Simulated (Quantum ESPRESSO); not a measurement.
Computed results, one entry a study.

### PtSe2 (Sudovikovite): what a setting does to the phonons

It takes space group P-3m1 (No. 164, trigonal). Conventional cell: a = 3.744 Å, b = 3.744 Å, c = 4.752 Å, α = 90.00°, β = 90.00°, γ = 120.00°. Pt has 6 Se at 2.50 Å nearest. Nearest to Se lie 3 Pt at 2.50 Å. Farther neighbours and most contacts between anions are not listed.

```
method                                                                 : DFT LDA, scalar-relativistic, plane waves, JTH PAW pseudopotentials
program                                                                : Quantum ESPRESSO 7.5
settings of one run                                                    : cutoff 40 Ry, 12×12×8 k-mesh, Marzari-Vanderbilt occupations, smearing width 0.02 Ry, response threshold 1.00e-18, q point (0, 0, 0)
notes                                                                  : The database entry behind the starting cell has ideal inner coordinates that were not refined. Loose values of k divisions turn the lowest mode imaginary, an artefact that vanishes at the tightest setting. These are harmonic frequencies at zero temperature: anharmonic shifts and linewidths and thermal expansion are left out. Spin-orbit coupling is left out, which can matter for the heavy elements here. In a metal the frequencies hang on the k mesh and the smearing, most of all near Kohn anomalies.
space group after relaxation                                           : P-3m1
volume per atom                                                        : 19.2 Å³
highest optical zone-centre mode (no LO-TO term)                       : 221.0 cm⁻¹
lowest optical zone-centre mode                                        : 163.0 cm⁻¹
imaginary optical modes at the zone centre (no q mesh in this session) : none
shift between the two tightest values of ecutwfc                       : 0.090 cm⁻¹
shift between the two tightest values of k divisions                   : 0.38 cm⁻¹
```

The step to the tightest k divisions moves no mode (acoustic ones at Γ apart) by more than 0.40 cm⁻¹, and from k divisions 12 on these modes hold within 1 cm⁻¹ of the tightest run. Over the series in k divisions the highest listed mode runs from 221.0 to 272.1 cm⁻¹ and the CPU time spans a factor of 41.

Wall times in the study that this comes from, which may hold more runs than are used here (LDA, PtSe2, 3 atoms), on shared hosts:

| program | run | k-mesh | cutoff | hardware | runs | wall time |
| --- | --- | --- | --- | --- | --- | --- |
| Quantum ESPRESSO's pw.x | SCF | 2×2×1 to 16×16×11 | 14 Ry to 50 Ry | 4 MPI ranks of Arm Neoverse V1 | 23 | 2.3 to 49 s each |
| Quantum ESPRESSO's pw.x | cell relaxation | 12×12×8 | 48 Ry | 4 MPI ranks of Arm Neoverse V1 | 1 | 5.2 min |
| Quantum ESPRESSO's ph.x | phonons by linear response | 12×12×8 to 16×16×11 | 32 Ry to 50 Ry | 4 MPI ranks of Arm Neoverse V1 | 9 | 4.6 to 15 min each |
| Quantum ESPRESSO's dynmat.x | zone-centre modes, IR and Raman | 12×12×8 | 40 Ry | 1 thread of Arm Neoverse V1 | 1 | 0.46 s |
| Quantum ESPRESSO's ph.x | phonons by linear response (altered settings) | 2×2×1 to 12×12×8 | 14 Ry to 40 Ry | 4 MPI ranks of Arm Neoverse V1 | 8 | 21 s to 3.8 min each |

Each time is that of one step. Some steps read the files of earlier runs, which need not all be listed here.

[Host names and launcher messages were left out of these logs when they were recorded.]

[Logs are printed without paths, hosts, clocks, repeated set-up lines and the standing remarks that a program may print on its own settings, such as how far it seeks lower states.]

[Hosts, paths, dates, database ids (printed as entryN), source tags and the programs' standing remarks are cut or masked in the printed files.]
